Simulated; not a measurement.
# Charge state −2 of Au_Al in AlN (P6_3mc), part 2 of 2

Aim: the structure, spin and electronic states of Au_Al in AlN (P6_3mc) with charge −2. The model is a cell of 72 host atoms with 1 Al taken out and 1 Au put in.

Plane-wave PAW DFT, r2SCAN; relaxation and single points of a defect supercell at fixed charge in a uniform background.

So far: Set-up; Relaxing the atoms, r2SCAN.

### 2. Relaxing the atoms, r2SCAN (continued)

Level of this step: plane-wave PAW DFT, r2SCAN; relaxation of all atoms of a defect supercell at fixed charge in a uniform background; PAW set soft_1.

Relaxation path:

```csv
step,energy less that of the first step (eV),largest force component (eV/Å)
1,0.0000,10.4727
2,-5.6745,4.4720
3,-7.8420,0.7801
4,-7.9284,0.9182
5,-8.0109,0.1553
6,-8.0130,0.0541
7,-8.0136,0.0381
8,-8.0139,0.0076
```

The atoms that moved most (Å, from the sites as typed, ahead of the random displacement, the mean shift of all atoms taken out):

```csv
atom,dx,dy,dz,length
N40,0.012,-0.011,0.503,0.503
N43,0.009,0.278,-0.152,0.317
N11,-0.229,-0.143,-0.145,0.307
N35,0.192,-0.112,-0.123,0.254
Au34,-0.073,0.059,0.207,0.228
Al38,0.002,-0.002,-0.116,0.116
N36,0.004,-0.002,-0.080,0.080
N39,0.055,-0.032,0.047,0.079
```

The largest force component ends at 0.0076 eV/Å, within the tolerance of 0.02 eV/Å. The energy fell by 8.01 eV, counted from the randomly displaced start.

Neighbours of Au34 at the end:

```csv
atom,distance (Å)
N40,2.198
N43,2.226
N11,2.240
N35,2.301
Al45,2.902
Al13,2.922
Al42,3.004
Al37,3.013
Al10,3.018
```

### 3. Levels and charges at this geometry

The relaxed structure is kept and the sampling changed to a 2×2×2 shifted mesh. This run also reports how far each state near the gap is spread.

The sampling is now a 2×2×2 shifted mesh.

qm2.point/input.yaml

```yaml
crystal:
  checkpoint: "../qm2.relax.run"
  host: checkpoint
total_charge: -2
basis:
  ecutwfc: 500
  xc_grid: 2
hamiltonian:
  xc: r2scan
  pseudopotentials: { kind: paw, paw: { folder: soft_1 } }
kpoints:
  mp_grid: { grid: [2, 2, 2], shift: [0.5, 0.5, 0.5] }
scf:
  occupations: { method: fermi_dirac, width: 0.01 }
  max_iter: 60
output:
  forces: true
  eigenvalues: true
  charged_corrections:
    epsilon: [4.49, 4.49, 4.72]
    static_epsilon: [8.15, 8.15, 9.65]
    defect_position: [0.444444, 0.555556, 0.499602]
  eigenstates: { localisation: true }
  populations: true
checkpoint:
  read: "../qm2.relax.run"
  write: "../qm2.point.run"
  compress: false
  write_wavefunctions: false
  write_every: 100000
```

Command:

```sh
> dft run input.yaml --threads 4 --pin off --max-ram 15073MiB --backend cpu --events-out ev --progress --plain --runs-dir out
```

Numbers of over 12 decimals in the logs are rounded to 6 here.

The log of the run:

```text
[...]
crystal.checkpoint: the structure is that of <dir>, a `relax` run, at its step 8: its result, under r2scan at a charge of -2 e; 72 atoms read, 0 with a starting moment; crystal.structure_sha256 for this input is
[...]
Crystal: 72 atoms, lattice volume = 748.907 Å³
Basis set: ecut = 500 eV, 18913 PW (Γ), exchange–correlation on 144×144×150 points (8 copies of the dense FFT grid, shifted against one another)
Bands: 225, of which v1, the nominal top of the filled ones, is band 153 counted from 1 (152 counted from 0)
Symmetry: 1 space group operations
[...]
k-points: 4 of 8 (time reversal used)
[...]
SCF iter   6: F=-46023.967395 eV  HF=-46023.967395 eV  |F-HF|=4.99e-9  |Δ(HF+E_count)|=   1.80e-7  Δρ=3.21e-6  dr2=6.19e-8  dr2_τ=4.99e-9  ethr=3.27e-11  ⟨swp⟩=8.0  Hψ=4165  notcnv=0
SCF 1 converged in 6 iterations: F = -46023.967395 eV  dr2 = 6.19e-8
[...]
SCF converged after 6 iterations
Free energy (F): -46023.967395 eV
[...]
Internal energy: -46023.967395 eV  (E = F + TS)
E sigma→0 (E₀):  -46023.967395 eV
Fermi energy:    10.722024 eV
[...]
--- Forces (eV/Å), atoms counted from 1 ---
  atom   1  Al     0.02407225    -0.01841148    -0.02512674
  atom   2  Al    -0.04205279    -0.00585510    -0.01676187
  [... 7 atoms left out ...]
  atom  10  Al    -0.02311629     0.00051893    -0.03204966
  atom  11  N     -0.02029620     0.06923398    -0.06416073
  [... 14 atoms left out ...]
  atom  26  Al    -0.02080814     0.02247742    -0.02936945
  [... 7 atoms left out ...]
  atom  34  Au     0.06059384    -0.03953614     0.05867567
  atom  35  N      0.06797736    -0.04031784     0.01633546
  [... 4 atoms left out ...]
  atom  40  N     -0.04769234     0.03329121     0.06254728
  [... 1 atom left out ...]
  atom  42  Al    -0.01305406     0.01892965    -0.03378612
  atom  43  N     -0.07343095    -0.01225672    -0.05792982
  [... 14 atoms left out ...]
  atom  58  Al    -0.02815118     0.00793773    -0.02782622
  [... 14 atoms left out ...]
  max |Σ_I F_I| component: 1.17e-2 eV/Å
[...]
F Makov-Payne    = n/a  (the rows are of the electrons' constant alone; dft place-levels tells what screens the charge)
[...]
--- Band table (eV) ---
[...]
[... further k-points left out ...]
--- Löwdin populations: 72 sites ---
  site symbol       q [e]
     0     Al      1.8801
     1     Al      1.9060
  [... 7 atoms left out ...]
     9     Al      1.9151
    10      N      6.1125
  [... 14 atoms left out ...]
    25     Al      1.9048
  [... 7 atoms left out ...]
    33     Au     18.2039
    34      N      6.1228
  [... 4 atoms left out ...]
    39      N      6.0864
  [... 1 atom left out ...]
    41     Al      1.9161
    42      N      6.1097
  [... 14 atoms left out ...]
    57     Al      1.9059
  [... 14 atoms left out ...]
  spilling = 0.008669 (of n_electrons = 306.000000)
```

Wall time 69 s (4 threads of Arm Neoverse V2, shared host); peak memory 4.1 GiB; 4.3 min of CPU time.

Reading the cycles: dr2 is the Hartree energy of the density residual (eV), the measure of convergence; HF is the Harris–Foulkes estimate of the energy, which meets the free energy F at convergence.

Under r2SCAN at a 2×2×2 shifted mesh the largest force component on this structure is 0.10 eV/Å, so it isn't at rest in these settings.

States next to the filling edge at the first k-point, on the run's own zero (eigenstates.tsv). The participation number counts the atoms that a state is spread over, of 72; bands count from 0.

```csv
spin,band,energy (eV),occupation,participation,largest share on,share
both,147,7.005,2.00,22.2,N36,0.13
both,148,7.360,2.00,4.6,Au34,0.44
both,149,7.479,2.00,5.1,Au34,0.41
both,150,8.648,2.00,4.9,Au34,0.40
both,151,8.685,2.00,5.0,Au34,0.39
both,152,8.864,2.00,5.4,Au34,0.33
both,153,12.784,0.00,15.6,Au34,0.19
both,154,13.156,0.00,63.8,Al22,0.03
both,155,13.234,0.00,60.6,Al53,0.03
both,156,13.406,0.00,62.7,Al1,0.03
both,157,13.454,0.00,65.0,Au34,0.03
```

Under r2SCAN at the first k-point of a 2×2×2 shifted mesh, the highest filled state is spread over 5 of 72 atoms, and the lowest empty one, 3.92 eV above it, is spread over 16 of 72 atoms.

Valence electrons by atom (Löwdin), nearest atoms first, with the excess over far atoms of the same element, which can also hold differences between inequivalent host sites (the log counts sites from 0):

```csv
atom,distance from the centre (Å),electrons,excess
Au34,0.22,18.204,-
N35,2.15,6.123,0.038
N11,2.18,6.113,0.028
N43,2.20,6.110,0.025
N40,2.40,6.086,0.002
Al10,3.07,1.915,0.037
Al42,3.08,1.916,0.038
Al2,3.09,1.906,0.028
```

From the caveats of place-levels on the r2SCAN run of this state at a 2×2×2 shifted mesh, each cut to its opening words:

- charge −2: it parts from the run at its places by a charge that spreads by about 1.4 Å along one vector (1.4 Å or more is wide), by its potential at epsilon [4.49, 4.49, [...]

### 4. Outcome

```
charge                                                                 : −2
total moment                                                           : none, the run has no spin polarisation
energy gained in the first finished relaxation of this state as set up : 8.01 eV, from the randomly displaced start
largest displacement from the ideal sites                              : 0.50 Å
neighbours of Au34                                                     : N 2.20, N 2.23, N 2.24, N 2.30, Al 2.90, Al 2.92 Å
move of Au34 off its site                                              : 0.23 Å
highest filled state at the first k-point                              : spread over 5 of 72 atoms
lowest empty state at the first k-point                                : 3.92 eV above it, spread over 16 of 72 atoms
```

**Reading.** At charge −2 the cell relaxes by 8.01 eV from its start (a figure that depends in part on that start) in its first finished relaxation; after the last one (r2SCAN) atoms stand up to 0.50 Å from the ideal sites; at the first k-point the highest filled state is spread over 5 of 72 atoms and the lowest empty one lies 3.92 eV above it. place-levels (r2SCAN) holds charge −2 at 0 μB, and puts (−1/−2) at 2.32 eV above the valence top, with a gap of 4.88 eV. The energy fell by 8.014 eV from the randomly displaced start; against the sites as typed, N40 ends farthest off, by 0.50 Å, once the mean shift is taken out. Against a neutral run at the same places, place-levels reads the difference in charge as wide (1.42 Å where it is widest against the cell, wide from 1.40 Å); the carrier so read can be that of either run. Limits: r2SCAN makes the gap too small and tends to spread out bound carriers; spin–orbit coupling, which can matter with heavy atoms, is left out; force components of up to 0.10 eV/Å remain in a run at the final settings.

[Logs are printed without paths, hosts, clocks, repeated set-up lines and the standing remarks that a program may print on its own settings, such as how far it seeks lower states.]

[Hosts, paths, dates, database ids (printed as entryN), source tags and the programs' standing remarks are cut or masked in the printed files.]

[A defect's name tells the site on which it was built; relaxed atoms can leave that site.]

[For some hosts the program warned that the k-mesh of the response run may be too coarse for force constants and the static dielectric constant; such warnings are not shown here.]
